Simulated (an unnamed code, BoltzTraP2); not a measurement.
# Carriers in LuCuS2, part 3 of 3

Aim: where do the bands of LuCuS2 have their extrema, how heavy are electrons and holes, and what Seebeck coefficient follows?

unnamed code; DFT PBEsol, scalar-relativistic, plane waves, PAW.

So far, gap on the ground-state mesh (eV): step 2 (a first look on a coarse mesh) 1.28; step 3 (relaxing the structure) 1.22; step 5 (bands over the whole zone) 1.22; step 6 (effective masses) 1.22.

## 8. BoltzTraP2

BoltzTraP2 reads the same dense bands, as an independent check.

This step: DFT PBEsol, scalar-relativistic, plane waves, PAW; rigid bands, constant relaxation time (BoltzTraP2 26.3.1).

Started as:

```
> btp2 -vv -n 2 interpolate -m 3 -e -0.1 -E 0.1 boltztrap.boltztrap
> btp2 -vv -n 2 integrate interpolation.bt2 300:801:250
```

Numbers of over 12 decimals in the logs are rounded to 6 here.

Output:

```text
[... loader messages cut ...]
INFO    │ successfully loaded a VASP calculation
INFO    │ Fermi energy: 0.433206
INFO    │ Number of independent second-order linear response tensors: 2
INFO    │ Nvalence (before BANDANA) = 56.0
INFO    │ BANDANA output
INFO    │ 23 0.311768 0.345282 True
INFO    │ 24 0.325301 0.345282 True
INFO    │ 25 0.330018 0.404481 True
INFO    │ 26 0.342008 0.411391 True
INFO    │ 27 0.351443 0.411391 True
INFO    │ 28 0.455021 0.524264 True
INFO    │ 29 0.499944 0.566014 True
INFO    │ 30 0.501100 0.586832 True
INFO    │ 31 0.509569 0.600715 True
INFO    │ Nvalence (after BANDANA chops off low and high lying bands) = 10.0
INFO    │ there are 330 irreducible k points in the input
INFO    │ 990 irreducible k points have been requested
INFO    │ 12 unique rotations
INFO    │ 11880 total k points in the sphere
INFO    │ 1069 irreducible k points have been generated
INFO    │ the interpolation took 0.112 s
INFO    │ about to save the results to <dir>
INFO    │ saving the results took 0.0354 s
INFO    │ successfully loaded a BT2 calculation
INFO    │ Fermi energy: 0.433206
INFO    │ sucessfully loaded interpolation.bt2
INFO    │ rebuilding the bands took 0.146 s
INFO    │ computing the DOS took 0.0483 s
INFO    │ smoothing the DOS took 0.000367 s
INFO    │ Temperatures: [300. 550. 800.]
INFO    │ Fermi level from DFT: 0.433206
INFO    │ Refined Fermi level: 0.433072
INFO    │ Intrinsic chemical potential for each T: [0.4330716 0.4330716 0.4330716]
INFO    │ Chemical potentials: [0.33533096 0.33580543 0.3362799  0.33675437 0.33722884 0.33770331
INFO    │  ...
INFO    │ computing the FD moments took 0.0727 s
INFO    │ trace output file: interpolation.trace
INFO    │ conductivity/seebeck output file: interpolation.condtens
INFO    │ Hall coefficient output file: interpolation.halltens
INFO    │ JSON output file: interpolation.btj
```

It took 2.4 s on 2 threads of AMD EPYC 9R45, shared host; peak memory 0.74 GiB; 2.5 s of CPU time.

Resolved: 1.6 or more steps of the interpolation mesh to the thermal or Fermi wavevector, and some 400 points in the thermal shell; interpolated between the rows of .condtens and .halltens to the stated doping; y agrees with x. Transport, by row:

```tsv
T (K)	doping (cm^-3, + holes)	mu - E_VBM (eV)	S x (uV/K)	S z (uV/K)	sigma/tau x (1/(Ω m s))	sigma/tau z (1/(Ω m s))	kappa_e/tau x (W/(m K s))	kappa_e/tau z (W/(m K s))	R_H xyz, B along z (cm³/C)	resolved by the mesh
300	-1.00e21	1.35	-84.6	-24.9	4.99e19	9.35e18	3.72e14	5.48e13	-0.0032	no
300	-3.00e20	1.262	-130.5	-89.7	1.56e19	4.74e18	1.06e14	2.50e13	-0.0113	no
300	-1.00e20	1.211	-196.1	-165.9	5.26e18	1.90e18	3.51e13	8.93e12	-0.0351	no
300	-3.00e19	1.171	-289.8	-264.1	1.60e18	6.04e17	9.93e12	2.67e12	-0.117	no
300	-1.00e19	1.14	-383.1	-357.4	5.32e17	2.04e17	3.20e12	8.86e11	-0.354	no
300	-1.00e18	1.079	-581.1	-555.2	5.29e16	2.04e16	3.14e11	8.84e10	-3.57	no
300	1.00e18	0.0775	492.1	507.1	6.16e16	2.64e16	3.13e11	1.76e11	6.62	no
300	1.00e19	0.0146	295	312.8	6.19e17	2.66e17	3.19e12	1.78e12	0.652	no
300	3.00e19	-0.0205	204	225.5	1.84e18	8.05e17	9.92e12	5.50e12	0.212	no
300	1.00e20	-0.0718	120.3	146	5.58e18	2.68e18	3.37e13	2.01e13	0.0605	no
300	3.00e20	-0.1411	67.8	106.3	1.31e19	8.04e18	9.60e13	6.33e13	0.0205	no
300	1.00e21	-0.253	55.6	64.7	3.39e19	3.00e19	2.47e14	2.11e14	0.00629	no
550	-1.00e21	1.333	-133.7	-56.2	5.04e19	7.88e18	5.94e14	6.74e13	-0.00308	no
550	-3.00e20	1.235	-207.9	-140.1	1.54e19	3.64e18	1.87e14	2.58e13	-0.0108	yes
550	-1.00e20	1.168	-290.1	-227.7	5.16e18	1.40e18	6.24e13	9.22e12	-0.0332	yes
550	-3.00e19	1.105	-388.9	-329	1.55e18	4.41e17	1.87e13	2.82e12	-0.112	yes
550	-1.00e19	1.051	-482.1	-423	5.18e17	1.49e17	6.21e12	9.46e11	-0.336	yes
550	-1.00e18	0.9414	-679.9	-621.1	5.18e16	1.50e16	6.18e11	9.48e10	-3.36	yes
550	1.00e18	0.197	580.4	621.9	5.17e16	2.72e16	5.53e11	3.76e11	6.53	yes
550	1.00e19	0.0861	383.5	425.4	5.13e17	2.72e17	5.56e12	3.78e12	0.651	yes
550	3.00e19	0.0302	292.2	334.7	1.51e18	8.19e17	1.68e13	1.14e13	0.216	yes
550	1.00e20	-0.039	200.4	243.5	4.73e18	2.75e18	5.59e13	3.79e13	0.0639	yes
550	3.00e20	-0.1189	136.8	174.7	1.22e19	8.43e18	1.61e14	1.10e14	0.0211	no
550	1.00e21	-0.2429	95.8	104.9	3.43e19	3.00e19	4.47e14	3.42e14	0.00621	yes
800	-1.00e21	1.31	-169.4	-85.6	5.00e19	6.58e18	7.65e14	7.18e13	-0.00303	yes
800	-3.00e20	1.194	-258.3	-177	1.52e19	2.77e18	2.39e14	2.47e13	-0.0105	yes
800	-1.00e20	1.107	-347	-267.8	5.08e18	1.03e18	8.06e13	8.59e12	-0.0318	yes
800	-3.00e19	1.02	-448.4	-370.2	1.53e18	3.22e17	2.43e13	2.62e12	-0.107	yes
800	-1.00e19	0.943	-542.3	-464.4	5.09e17	1.09e17	8.12e12	8.86e11	-0.321	yes
800	-1.00e18	0.7838	-737.6	-655.1	5.11e16	1.10e16	1.01e12	2.12e11	-3.19	yes
800	1.00e18	0.3389	647.9	690.6	4.42e16	2.80e16	9.93e11	5.51e11	6.52	yes
800	1.00e19	0.1792	454.2	494.4	4.39e17	2.80e17	7.61e12	5.01e12	0.655	yes
800	3.00e19	0.101	361.9	401.5	1.30e18	8.40e17	2.27e13	1.50e13	0.218	yes
800	1.00e20	0.0097	266.2	303.2	4.18e18	2.82e18	7.46e13	4.92e13	0.0647	yes
800	3.00e20	-0.0865	191.6	220.2	1.16e19	8.56e18	2.13e14	1.42e14	0.0212	no
800	1.00e21	-0.2252	129.6	135.5	3.41e19	2.92e19	6.17e14	4.51e14	0.00612	yes
```

## 9. What came out

* gap: 1.187 eV, indirect
* valence-band maximum: Γ
* conduction-band minimum: L
* electron masses (mₑ): 0.313, 0.739, 2.72
* electron valleys: 3
* hole masses along [100], from the top branch down (mₑ): 0.555, 0.196
* hole masses along [001], from the top branch down (mₑ): 0.907, 0.907
* Seebeck coefficient at 300 K, n-type 1e19 cm⁻³ (x, y, z): -384, -384, -356 µV/K
* Seebeck coefficient at 300 K, p-type 1e19 cm⁻³ (x, y, z): 288, 288, 305 µV/K

**Reading.** LuCuS2 has an indirect gap of 1.19 eV at this level, from Γ to L, with conductivity masses of 0.61 mₑ (from the curvature) for electrons and 0.56 mₑ (thermal average) for holes. The conduction valley is strongly anisotropic: its heaviest mass is 8.7 times its lightest. The valence top is 2-fold degenerate, so holes have several branches whose masses depend on direction. At 1e20 cm⁻³ and 300 K the power factor over τ is larger for electrons, by a factor of 2.3; equal relaxation times are assumed, which favours heavy bands. At low doping and high temperature, carriers excited across this gap cut the Seebeck coefficient and raise the Lorenz number. Between 1e17 and 1e18 cm⁻³ the Seebeck coefficient of holes falls by 198 µV/K, the (k/e) ln 10 = 198 µV/K a decade of a non-degenerate gas. The Lorenz number goes from 1.87 there (1.86 for one parabolic band at constant τ) to 2.36 at 1e21 cm⁻³, near the degenerate limit of 2.44, in 1e-8 V²/K². Semilocal functionals usually give gaps that are too small, and light masses that are too light along with them. Spin–orbit coupling is left out, which can shift and split bands of the heavier elements.

[Launcher and loader lines and one remark on files are left out of these logs.]

[Logs are printed without paths, hosts, clocks, repeated set-up lines and the standing remarks that a program may print on its own settings, such as how far it seeks lower states.]

[Hosts, paths, dates, database ids (printed as entryN), source tags and the programs' standing remarks are cut or masked in the printed files.]
